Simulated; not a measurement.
# Settings and their price: bare LaP nanocube (64 atoms)

The cell holds 64 atoms: 32 P and 32 La. Its edges and angles: a = 18.038 Å, b = 18.038 Å, c = 18.038 Å, α = 90.0°, β = 90.0°, γ = 90.0°. It derives from LaP (rock-salt). Block of 4 x 4 x 4 atoms cut along {100} from rock-salt LaP (a = 6.025 Å), 9 Å of vacuum; not relaxed, displaced by a Gaussian of 0.02 Å. Vacuum lies along a, b and c.

Geometry: as built.

Reference run: Kohn-Sham DFT, PBE, PAW (set soft_2), plane waves, cutoff 420 eV, Γ point, fermi-dirac smearing of 0.05 eV.

```
r.m.s. force component                           : 0.5718 eV/Å
gap (highest filled to lowest empty level) : 0.8453 eV
SCF cycles                                       : 11
time                                             : 94 s on 8 threads of Intel Xeon Platinum 8375C at 2.90GHz (Ice Lake), shared host
```

Variants, in no order:
A. dispersion D4
B. functional BLYP
C. support functions low
D. support functions medium
E. cutoff 250 eV

Q: Order the variants from the smallest to the largest r.m.s. change of the forces.

D, C, E, A, B.

```
                    variant  Δ force, r.m.s. (meV/Å)  share of r.m.s. force (%)
D. support functions medium                     0.07                     0.0122
   C. support functions low                    0.152                     0.0267
           E. cutoff 250 eV                     6.95                       1.22
           A. dispersion D4                     45.1                       7.88
         B. functional BLYP                      155                       27.1
```

[Logs are printed without paths, hosts, clocks, repeated set-up lines and the standing remarks that a program may print on its own settings, such as how far it seeks lower states.]

[Hosts, paths, dates, database ids (printed as entryN), source tags and the programs' standing remarks are cut or masked in the printed files.]
